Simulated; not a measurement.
# Y_Sr in SrO (Fm-3m), charge −1, part 2 of 2

Aim: the structure, spin and electronic states of Y_Sr in SrO (Fm-3m) with charge −1. The model is a cell of 54 host atoms with 1 Sr taken out and 1 Y put in.

Plane-wave PAW DFT, r2SCAN; relaxation and single points of a defect supercell at fixed charge in a uniform background.

So far: The structure; Relaxing the atoms, r2SCAN.

## Step 3: Levels and charges at this geometry

Level of this step: plane-wave PAW DFT, r2SCAN; single point of a charged defect supercell on the structure relaxed with r2SCAN; PAW set soft_1.

The relaxed structure is kept and the sampling changed to a 2×2×2 shifted mesh. This run also reports how far each state near the gap is spread, and the spin density at the nuclei.

The sampling is now a 2×2×2 shifted mesh.

File qm1_M2.point/input.yaml:

```yaml
crystal:
  checkpoint: "../qm1_M2.relax.run"
  host: checkpoint
total_charge: -1
basis:
  ecutwfc: 500
  xc_grid: 2
hamiltonian:
  xc: r2scan
  pseudopotentials: { kind: paw, paw: { folder: soft_1 } }
kpoints:
  mp_grid: { grid: [2, 2, 2], shift: [0.5, 0.5, 0.5] }
magnetization:
  spin_polarized: true
  initial_magnetization: 2
  spin_locking: { lock_magnetization: hard }
scf:
  occupations: { method: fermi_dirac, width: 0.01 }
  max_iter: 100
output:
  forces: true
  eigenvalues: true
  charged_corrections:
    epsilon: 3.86
    static_epsilon: 21.43
    defect_position: [0.5, 0.5, 0.5]
  eigenstates: { localisation: true }
  populations: true
  efg: {}
checkpoint:
  read: "../qm1_M2.relax.run"
  write: "../qm1_M2.point.run"
  compress: false
  write_wavefunctions: false
  write_every: 100000
```

The run is started by

```bash
$ dft run input.yaml --threads 4 --pin off --max-ram 15073MiB --backend cpu --events-out ev --progress --plain --runs-dir out
```

Numbers of over 12 decimals in the logs are rounded to 6 here.

Log:

```text
[...]
crystal.checkpoint: the structure is that of <dir>, a `relax` run, at its step 6: its result, under r2scan at a charge of -1 e; 54 atoms read, 0 with a starting moment; crystal.structure_sha256 for this input is
Sr, Y: output.efg is read without spin–orbit coupling, which moves field gradients at and beside such atoms by some per cent and up to a factor of two; PAW files take it under magnetization.noncollinear and magnetization.spin_orbit
[...]
Crystal: 54 atoms, lattice volume = 927.516 Å³
Basis set: ecut = 500 eV, 23505 PW (Γ), exchange–correlation on 160×160×160 points (8 copies of the dense FFT grid, shifted against one another)
Bands: 272, of which v1, the nominal top of the filled ones, is band 217 counted from 1 (216 counted from 0)
Symmetry: 1 space group operations
[...]
k-points: 4 of 8 (time reversal used)
[...]
Stability of the state it starts from, as read at its close in the collinear treatment: not read, because the mixer in use, unlike msr1, does not test its closes by its own steps (another_mixer); its run was given moments
Starting moments: Σ|m| = 2 μB on 54 of 54 sites; this step starts from the density that it was given
[...]
SCF iter  10: F=-111723.668601 eV  HF=-111723.668601 eV  |F-HF|=1.99e-9  |Δ(HF+E_count)|=   1.00e-8  Δρ=8.73e-7 (↑8.73e-7 ↓8.68e-7)  dr2=1.57e-8  dr2_τ=3.63e-10  dr2_m=1.56e-10  M=2.000 μB ∫|m|=2.230 μB  ethr=1.07e-11  ⟨swp⟩=4.1  Hψ=6530  notcnv=0
SCF 1 converged in 10 iterations: F = -111723.668601 eV  dr2 = 1.57e-8
[...]
this state was not tested for a lower state beside it, because the mixer in use, unlike msr1, does not test its closes by its own steps (another_mixer; see scf.mixing.algorithm and scf.lower_state_search)
SCF converged after 10 iterations
Magnetization: 2.0000 μB (218.0000 up, 216.0000 down)
Absolute magnetization: 2.2192 μB (∫|ρ↑−ρ↓|, with the PAW one-centre terms)
[...]
Per-site moments (μB) at R_I (Å): [(0.015418, 1.062629), (-0.00278616, 1.062989), (0.016270, 1.064080), [... 51 left out ...]
Free energy (F): -111723.668601 eV
[...]
Internal energy: -111723.663793 eV  (E = F + TS)
E sigma→0 (E₀):  -111723.666197 eV
Entropy (-TS):   -0.004808 eV (-0.089 meV/atom)
Fermi energy:    11.803252 (↑ 12.084035, ↓ 9.480265) eV
[...]
--- Forces (eV/Å), atoms counted from 1 ---
  atom   1  Sr    -0.00583445    -0.00727914    -0.00513858
  atom   2  O      0.00076927     0.00101764     0.00073071
  [... 12 atoms left out ...]
  atom  15  Sr     0.01691085    -0.02036780    -0.00216604
  [... 11 atoms left out ...]
  atom  27  Y     -0.00237353     0.00019602    -0.00031209
  [... 2 atoms left out ...]
  atom  30  O      0.01030249     0.01141917     0.00122201
  atom  31  Sr    -0.00278721    -0.01849423     0.01866383
  [... 2 atoms left out ...]
  atom  34  O      0.01120320     0.00105022     0.01187037
  [... 1 atom left out ...]
  atom  36  O      0.00092636    -0.01106551    -0.00998844
  [... 6 atoms left out ...]
  atom  43  Sr    -0.01701284     0.00182119     0.01691244
  [... 2 atoms left out ...]
  atom  46  O     -0.00013162     0.00987228     0.00946950
  [... 1 atom left out ...]
  atom  48  O     -0.01125108    -0.00104333    -0.01105461
  [... 3 atoms left out ...]
  atom  52  O     -0.01016967    -0.01109326    -0.00135779
  [... 2 atoms left out ...]
  max |Σ_I F_I| component: 1.36e-4 eV/Å
--- PAW observables at the nuclei: V_zz in 10²¹ V/m², potentials from the cell's mean, atoms counted from 1 ---
  [... 28 lines on atoms farther from the defect left out ...]
  atom  15  Sr V_zz =    +2.589025   η = 0.2741   by run symmetry: allowed
            electrostatic potential = -5511.273901 V   contact ρ = 414135.336836 e/Å³   contact ρ_s (e/Å³): all electrons -0.104971, valence -0.120857
  [... 22 lines on atoms farther from the defect left out ...]
  atom  27  Y  V_zz =    -0.071912   η = 0.0770   by run symmetry: allowed
[...]
atom  30  O  V_zz =    +1.160212   η = 0.0156   by run symmetry: allowed
[...]
atom  31  Sr V_zz =    +2.584533   η = 0.2720   by run symmetry: allowed
[...]
atom  34  O  V_zz =    +1.159426   η = 0.0134   by run symmetry: allowed
[...]
atom  36  O  V_zz =    +1.158548   η = 0.0165   by run symmetry: allowed
[...]
atom  43  Sr V_zz =    +2.586979   η = 0.2746   by run symmetry: allowed
[...]
atom  46  O  V_zz =    +1.161850   η = 0.0171   by run symmetry: allowed
[...]
atom  48  O  V_zz =    +1.157786   η = 0.0125   by run symmetry: allowed
[...]
atom  52  O  V_zz =    +1.159334   η = 0.0148   by run symmetry: allowed
[...]
--- Charged-cell corrections in eV (Makov–Payne, q = -1.000 e, ε = 3.860 of the electrons, 21.430 with the ions) ---
[...]
E_corr1          = +0.552417  (monopole, q²α_M/2εL)
  F Makov-Payne    = n/a  (the rows are of the electrons' constant alone; dft place-levels tells what screens the charge)
[...]
--- Band table (eV; the first three rows and the last of 8) ---
[...]
[... further k-points left out ...]
--- Löwdin populations: 54 sites ---
  site symbol       q [e]    m [muB]
     0     Sr      8.3315     0.0017
     1      O      7.3659    -0.0057
  [... 12 atoms left out ...]
    14     Sr      8.3213     0.0046
  [... 11 atoms left out ...]
    26      Y     10.1493     0.1465
  [... 2 atoms left out ...]
    29      O      7.2173    -0.0031
    30     Sr      8.3213     0.0045
  [... 2 atoms left out ...]
    33      O      7.2173    -0.0031
  [... 1 atom left out ...]
    35      O      7.2173    -0.0032
  [... 6 atoms left out ...]
    42     Sr      8.3213     0.0045
  [... 2 atoms left out ...]
    45      O      7.2173    -0.0031
  [... 1 atom left out ...]
    47      O      7.2173    -0.0031
  [... 3 atoms left out ...]
    51      O      7.2173    -0.0031
  [... 2 atoms left out ...]
  spilling = 0.021239 (of n_electrons = 434.000000)
```

The job ended after 4.6 min (4 threads of Intel Xeon Platinum 8375C at 2.90GHz (Ice Lake), shared host; peak memory 6.6 GiB; 17 min of CPU time).

Under r2SCAN at a 2×2×2 shifted mesh the largest force component on this structure is 0.07 eV/Å.

From eigenstates.tsv, first k-point; energies on the run's zero. The participation number counts the atoms that a state is spread over, of 54; bands count from 0.

| spin | band | energy (eV) | occupation | participation | largest share on | share |
| --- | --- | --- | --- | --- | --- | --- |
| down | 210 | 7.338 | 1.00 | 19.1 | O28 | 0.08 |
| down | 211 | 7.341 | 1.00 | 18.4 | O10 | 0.08 |
| down | 212 | 7.350 | 1.00 | 16.1 | O28 | 0.12 |
| down | 213 | 7.351 | 1.00 | 16.0 | O28 | 0.12 |
| down | 214 | 7.435 | 1.00 | 20.5 | O28 | 0.07 |
| down | 215 | 7.435 | 1.00 | 20.5 | O28 | 0.07 |
| down | 216 | 11.755 | 0.00 | 47.6 | Y27 | 0.03 |
| down | 217 | 11.756 | 0.00 | 47.6 | Y27 | 0.03 |
| down | 218 | 11.814 | 0.00 | 47.8 | Y27 | 0.04 |
| down | 219 | 12.266 | 0.00 | 48.6 | Sr3 | 0.03 |
| down | 220 | 12.287 | 0.00 | 48.4 | Sr29 | 0.03 |
| up | 213 | 7.351 | 1.00 | 16.0 | O28 | 0.12 |
| up | 214 | 7.436 | 1.00 | 20.6 | O28 | 0.07 |
| up | 215 | 7.436 | 1.00 | 20.5 | O28 | 0.07 |
| up | 216 | 11.654 | 1.00 | 47.2 | Y27 | 0.04 |
| up | 217 | 11.654 | 1.00 | 47.2 | Y27 | 0.04 |
| up | 218 | 11.730 | 1.00 | 47.2 | Y27 | 0.04 |
| up | 219 | 12.192 | 0.00 | 48.3 | Sr45 | 0.03 |
| up | 220 | 12.192 | 0.00 | 48.2 | Sr33 | 0.03 |
| up | 221 | 12.194 | 0.00 | 48.4 | Sr47 | 0.03 |
| up | 222 | 12.257 | 0.00 | 53.2 | Sr17 | 0.02 |
| up | 223 | 12.677 | 0.00 | 49.1 | Y27 | 0.04 |

Valence electrons by atom (Löwdin), nearest atoms first, with the excess over far atoms of the same element, which can also hold differences between inequivalent host sites (the log counts sites from 0):

| atom | distance from the centre (Å) | electrons | excess |
| --- | --- | --- | --- |
| Y27 | 0.00 | 10.149 | - |
| O34 | 2.37 | 7.217 | -0.156 |
| O46 | 2.37 | 7.217 | -0.155 |
| O52 | 2.37 | 7.217 | -0.155 |
| O36 | 2.38 | 7.217 | -0.156 |
| O30 | 2.38 | 7.217 | -0.155 |
| O48 | 2.38 | 7.217 | -0.155 |
| Sr31 | 3.64 | 8.321 | -0.010 |

The atoms' spheres hold 0.51 of the 2 μB, none over 0.04 μB.

Contact couplings A = (2/3) μ0 ge μB gN μN ρs / (2S h), for each element's most abundant magnetic isotope:

| atom | isotope | distance from the centre (Å) | contact spin density (e/Å³) | A (MHz) |
| --- | --- | --- | --- | --- |
| Y27 | 89Y | 0.00 | -0.263 | 4.3 |
| Sr17 | 87Sr | 5.16 | -0.171 | 2.5 |
| Sr37 | 87Sr | 5.16 | -0.171 | 2.5 |
| Sr5 | 87Sr | 5.16 | -0.171 | 2.5 |
| Sr13 | 87Sr | 5.16 | -0.171 | 2.5 |
| Sr41 | 87Sr | 5.17 | -0.171 | 2.5 |
| Sr49 | 87Sr | 5.16 | -0.171 | 2.5 |
| Sr47 | 87Sr | 6.32 | -0.122 | 1.8 |
| Sr51 | 87Sr | 6.32 | -0.122 | 1.8 |
| Sr3 | 87Sr | 6.32 | -0.122 | 1.8 |

From the caveats of place-levels on the r2SCAN run of this state at a 2×2×2 shifted mesh, each cut to its opening words:

- charge −1 (2 μB): how wide its charge is, is not read beside other atoms or cores, and a band state would take no correction
- charge −1 (2 μB): its alignment with the host at atomic sites is doubtful: the cell is too small to show whether the defect's potential has decayed: take a larger one
- charge −1 (2 μB): its moments are held at its close (magnetization.spin_locking), by a field of 0.277 eV a Bohr magneton, and its energy and levels are of the state that this [...]
- charge −1 (2 μB): flagged: stability check not made

## Step 4: Summary of results

* charge: −1
* total moment: 2.00 μB, locked in the input
* energy over the lowest state of this charge, uncorrected: 0.33 eV
* energy gained in the first finished relaxation of this state as set up: 1.03 eV, from the randomly displaced start
* largest displacement from the ideal sites: 0.21 Å
* neighbours of Y27: O 2.37, O 2.37, O 2.38, O 2.38, O 2.38, O 2.38 Å
* move of Y27 off its site: 0.00 Å
* states at the filling edge: filled in part

In words: At charge −1 the cell relaxes by 1.03 eV from its start (a figure that depends in part on that start) in its first finished relaxation; after the last one (r2SCAN) atoms stand up to 0.21 Å from the ideal sites. place-levels (r2SCAN) holds charge −1 at 0 μB (lowest) and 2 μB (0.33 eV over the lowest), and puts (0/−1) at 3.85 eV (with band filling) above the valence top, with a gap of 3.80 eV. Another run of this charge, with another spin or start, lies 0.33 eV lower under r2SCAN at a 2×2×2 shifted mesh, so this is not the ground state. The energy fell by 1.028 eV from the randomly displaced start; against the sites as typed, O34 ends farthest off, by 0.21 Å. Under r2SCAN at a 2×2×2 shifted mesh, some levels at the filling edge are filled in part, under a smearing of 0.01 eV. Under r2SCAN the spin or a carrier reads as spread out; as far as it is, those hyperfine couplings shrink as the cell grows and aren't those of a centre alone. Limits: r2SCAN makes the gap too small and tends to spread out bound carriers.

[Logs are printed without paths, hosts, clocks, repeated set-up lines and the standing remarks that a program may print on its own settings, such as how far it seeks lower states.]

[Hosts, paths, dates, database ids (printed as entryN), source tags and the programs' standing remarks are cut or masked in the printed files.]

[A defect's name tells the site on which it was built; relaxed atoms can leave that site.]

[For some hosts the program warned that the k-mesh of the response run may be too coarse for force constants and the static dielectric constant; such warnings are not shown here.]
